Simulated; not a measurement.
## Collinear magnetic orders of EuCuSb

Wanted: the moments of EuCuSb and the energy of each order that was tried.

Calculated with an electronic-structure code; PBE with U = 6 eV on Eu f; plane-wave spin-polarised DFT, collinear, PAW, self-consistent single point; PAW set soft_1.

Most raw output is cut from this account.

In doubt: couplings from runs with rigid moments are approximate, which bears on exchange couplings and what follows from them.

## Step 1: Starting point

Symmetry: P6_3/mmc, No. 194, hexagonal system. Conventional cell: a = 4.513 Å, b = 4.513 Å, c = 8.546 Å, α = 90.00°, β = 90.00°, γ = 120.00°. Nearest to Eu lie 6 Cu at 3.37 Å and 6 Sb at 3.37 Å. Cu has 3 Sb at 2.61 Å and 6 Eu at 3.37 Å nearest. Nearest to Sb lie 3 Cu at 2.61 Å and 6 Eu at 3.37 Å. Farther neighbours are not listed.

## Step 2: Order 1, typed as ferro ++

A self-consistent run from these starting moments shows which magnetic state they lead to.

All moments start parallel, the simplest order.

input.yaml reads:

```yaml
crystal:
  lattice:
    - [4.513, 0.0, 0.0]
    - [-2.2565, 3.908373, 0.0]
    - [0.0, 0.0, 8.546]
  atoms:
    - { symbol: Eu, position: [0.0, 0.0, 0.0], spin: 7.0 }
    - { symbol: Eu, position: [0.0, 0.0, 0.5], spin: 7.0 }
    - { symbol: Cu, position: [0.33333333, 0.66666667, 0.75] }
    - { symbol: Cu, position: [0.66666667, 0.33333333, 0.25] }
    - { symbol: Sb, position: [0.33333333, 0.66666667, 0.25] }
    - { symbol: Sb, position: [0.66666667, 0.33333333, 0.75] }
magnetization:
  spin_polarized: true
kpoints:
  mp_grid: { grid: [8, 8, 4] }
hamiltonian:
  xc: pbe
  hubbard:
    sites: [{ species: Eu, l: f, u_eff: 6.0 }]
    projectors: ortho-atomic
  pseudopotentials: { kind: paw, paw: { folder: soft_1 } }
scf:
  occupations: { method: fermi_dirac, width: 0.05 }
  lower_state_search: "off"
checkpoint:
  write: ground.run
  compress: false
  write_wavefunctions: false
  write_every: 100000
```

On the command line:

```sh
$ dft run input.yaml --threads 8 --pin off --max-ram 15360MiB --backend cpu --events-out ev --progress --plain --runs-dir out
```

Wall time 8.5 s (8 threads of Arm Neoverse V2, shared host); peak memory 1.1 GiB.

Site moment by atom:

| atom | site moment (μB) |
| --- | --- |
| Eu1 | 6.94 |
| Eu2 | 6.94 |
| Cu3 | -0.02 |
| Cu4 | -0.02 |
| Sb5 | -0.03 |
| Sb6 | -0.03 |

The run ends ferromagnetic, with moments up to 6.94 μB.

## Step 3: Start 2: antiferro +−

Opposed moments come next; the k mesh has the same density, so that energies compare.

Changes to input.yaml since step 2:

```diff
@@ -7,3 +7,3 @@
     - { symbol: Eu, position: [0.0, 0.0, 0.0], spin: 7.0 }
-    - { symbol: Eu, position: [0.0, 0.0, 0.5], spin: 7.0 }
+    - { symbol: Eu, position: [0.0, 0.0, 0.5], spin: -7.0 }
     - { symbol: Cu, position: [0.33333333, 0.66666667, 0.75] }
```

Wall time 11 s (8 threads); peak memory 1.2 GiB.

Site moment by atom:

| atom | site moment (μB) |
| --- | --- |
| Eu1 | 6.95 |
| Eu2 | -6.95 |
| Cu3 | 0.00 |
| Cu4 | 0.00 |
| Sb5 | 0.00 |
| Sb6 | 0.00 |

The run ends antiferromagnetic, with moments up to 6.95 μB, 0.207 meV an atom above the first run in free energy.

## Step 4: Run 3 (antiferro q=(0,1/2,0) +−−+)

Wavevectors q are in fractions of the reciprocal vectors of the first cell as typed.

This order needs a doubled cell of 12 atoms.

input.yaml, the sections that differ from step 3:

```yaml
crystal:
  lattice:
    - [4.513, 0.0, 0.0]
    - [-4.513, 7.816746, 0.0]
    - [0.0, 0.0, 8.546]
  atoms:
    - { symbol: Eu, position: [0.0, 0.0, 0.0], spin: 7.0 }
    - { symbol: Eu, position: [0.0, 0.5, 0.0], spin: -7.0 }
    - { symbol: Eu, position: [0.0, 0.0, 0.5], spin: -7.0 }
    - { symbol: Eu, position: [0.0, 0.5, 0.5], spin: 7.0 }
    - { symbol: Cu, position: [0.33333333, 0.333333335, 0.75] }
    - { symbol: Cu, position: [0.33333333, 0.833333335, 0.75] }
    - { symbol: Cu, position: [0.66666667, 0.166666665, 0.25] }
    - { symbol: Cu, position: [0.66666667, 0.666666665, 0.25] }
    - { symbol: Sb, position: [0.33333333, 0.333333335, 0.25] }
    - { symbol: Sb, position: [0.33333333, 0.833333335, 0.25] }
    - { symbol: Sb, position: [0.66666667, 0.166666665, 0.75] }
    - { symbol: Sb, position: [0.66666667, 0.666666665, 0.75] }
kpoints:
  mp_grid: { grid: [8, 4, 4] }
# magnetization, hamiltonian, scf, checkpoint: as in step 3
```

Elapsed: 23 s, on 8 threads; peak memory 3.7 GiB.

Site moment by atom:

| atom | site moment (μB) |
| --- | --- |
| Eu1 | 6.95 |
| Eu2 | -6.95 |
| Eu3 | -6.95 |
| Eu4 | 6.95 |
| Cu5 | 0.00 |
| Cu6 | 0.00 |
| Cu7 | 0.00 |
| Cu8 | 0.00 |
| Sb9 | 0.00 |
| Sb10 | 0.00 |
| Sb11 | 0.00 |
| Sb12 | 0.00 |

The run ends antiferromagnetic, with moments up to 6.95 μB, 0.634 meV an atom above the first run in free energy.

## Step 5: Order 4, typed as antiferro q=(0,1/2,0) +−+−

The density is converged from the given moments; the state reached depends on that start.

This order needs a doubled cell of 12 atoms.

Changes to input.yaml since step 4:

```diff
@@ -8,4 +8,4 @@
     - { symbol: Eu, position: [0.0, 0.5, 0.0], spin: -7.0 }
-    - { symbol: Eu, position: [0.0, 0.0, 0.5], spin: -7.0 }
-    - { symbol: Eu, position: [0.0, 0.5, 0.5], spin: 7.0 }
+    - { symbol: Eu, position: [0.0, 0.0, 0.5], spin: 7.0 }
+    - { symbol: Eu, position: [0.0, 0.5, 0.5], spin: -7.0 }
     - { symbol: Cu, position: [0.33333333, 0.333333335, 0.75] }
```

Run time: 23 s. Hardware: 8 threads; peak memory 3.6 GiB; 3 min of CPU time.

The run ends antiferromagnetic, with moments up to 6.95 μB, 0.297 meV an atom above the first run in free energy.

## Step 6: Order 5, typed as antiferro q=(0,0,1/2) +−+−

This order needs a doubled cell of 12 atoms.

This run holds the same structure in another cell (b 9.026 → 4.513 Å, c 8.546 → 17.092 Å).

input.yaml, the sections that differ from step 5:

```yaml
crystal:
  lattice:
    - [4.513, 0.0, 0.0]
    - [-2.2565, 3.908373, 0.0]
    - [0.0, 0.0, 17.092]
  atoms:
    - { symbol: Eu, position: [0.0, 0.0, 0.0], spin: 7.0 }
    - { symbol: Eu, position: [0.0, 0.0, 0.5], spin: -7.0 }
    - { symbol: Eu, position: [0.0, 0.0, 0.25], spin: 7.0 }
    - { symbol: Eu, position: [0.0, 0.0, 0.75], spin: -7.0 }
    - { symbol: Cu, position: [0.33333333, 0.66666667, 0.375] }
    - { symbol: Cu, position: [0.33333333, 0.66666667, 0.875] }
    - { symbol: Cu, position: [0.66666667, 0.33333333, 0.125] }
    - { symbol: Cu, position: [0.66666667, 0.33333333, 0.625] }
    - { symbol: Sb, position: [0.33333333, 0.66666667, 0.125] }
    - { symbol: Sb, position: [0.33333333, 0.66666667, 0.625] }
    - { symbol: Sb, position: [0.66666667, 0.33333333, 0.375] }
    - { symbol: Sb, position: [0.66666667, 0.33333333, 0.875] }
kpoints:
  mp_grid: { grid: [8, 8, 2] }
# magnetization, hamiltonian, scf, checkpoint: as in step 5
```

Elapsed: 24 s, on 8 threads; peak memory 2.6 GiB.

The run ends antiferromagnetic, with moments up to 6.95 μB, 0.0986 meV an atom below the first run in free energy.

## Step 7: Energies of the orders

Lowest of the starts tried; no proof of the ground state. Ranking, by row:

| typed order | final state | order kept | energy over the lowest (meV an atom) | energy (meV a magnetic atom) | largest moment (μB) | net moment (μB a cell) | atoms |
| --- | --- | --- | --- | --- | --- | --- | --- |
| antiferro q=(0,0,1/2) +-+- | antiferromagnetic | yes | 0 | 0 | 6.951 | 0 | 12 |
| ferro ++ | ferromagnetic | yes | 0.099 | 0.296 | 6.944 | 14.04 | 6 |
| antiferro +- | antiferromagnetic | yes | 0.305 | 0.915 | 6.954 | 0 | 6 |
| antiferro q=(0,1/2,0) +-+- | antiferromagnetic | yes | 0.396 | 1.187 | 6.951 | 0 | 12 |
| antiferro q=(0,1/2,0) +--+ | antiferromagnetic | yes | 0.733 | 2.199 | 6.948 | 0 | 12 |

## Step 8: Do the couplings give these energies?

Couplings from a run on the lowest state (rigid moments), the nearest shells, then any above a tenth of the largest J:

| pair | distance (Å) | mean J (meV) | range within the shell (meV) |
| --- | --- | --- | --- |
| Eu–Eu | 4.27 | 0.144 | 0.19 |
| Eu–Eu | 4.51 | 0.119 | 0 |
| Eu–Eu | 6.21 | -0.0373 | 0.019 |
| Eu–Eu | 7.82 | -0.0262 | 0 |
| Eu–Eu | 8.55 | 0.0101 | 0 |
| Eu–Eu | 8.91 | 0.0291 | 0 |
| Eu–Eu | 9.03 | 0.0196 | 0 |
| Eu–Eu | 9.66 | -0.00710 | 0 |

With E = −Σ J e·e over ordered pairs, summed pair by pair out to 11.58 Å, the orders cost (meV a magnetic atom):

| typed order | self-consistent | from the couplings |
| --- | --- | --- |
| antiferro q=(0,0,1/2) +-+- | 0.0 | 0.0 |
| ferro ++ | 0.3 | 0.4 |
| antiferro +- | 0.9 | 0.9 |
| antiferro q=(0,1/2,0) +-+- | 1.2 | 0.8 |
| antiferro q=(0,1/2,0) +--+ | 2.2 | 1.5 |

## Step 9: Summary of results

```
lowest state found                : antiferromagnetic (typed antiferro q=(0,0,1/2) +−+−)
largest site moment in that state : 6.95 μB
net moment a cell in that state   : 0 μB
next state                        : ferromagnetic, 0.296 meV a magnetic atom higher
```

In words: Of the runs that finished, the antiferromagnetic state from the start «antiferro q=(0,0,1/2) +−+−» lies lowest, with moments up to 6.95 μB, 0.30 meV a magnetic atom below the next, a ferromagnetic state. The two lowest states lie so close that the mesh, the functional or spin–orbit coupling could swap them. The moments on Eu change by no more than 1 % between the orders, so they keep their size. The couplings rank the orders otherwise than the self-consistent runs; why was not tested.

Caveats: Only free energies at a smearing of 0.05 eV are compared; with states at the Fermi level the differences shift at zero width. Only 5 distinct end states were reached, which is no proof of the ground state: further patterns and wavevectors are not in the ranking. The cell is a database entry; whether it is the phase that this substance takes at low temperature was not checked, so the results belong to this structure alone. The program's own search for lower states was off in the run that this rests on. The 4f shell is half filled, so it carries no orbital moment to first order.

[Logs and program files are shortened in this print: banners, set-up blocks, solver, clock and traceback lines can be left out without a mark of their own.]

[Logs are printed without paths, hosts, clocks, repeated set-up lines and the standing remarks that a program may print on its own settings, such as how far it seeks lower states.]

[Hosts, paths, dates, database ids (printed as entryN), source tags and the programs' standing remarks are cut or masked in the printed files.]

[Where a cell is said to come from a database of computed structures, the database is the Materials Project.]
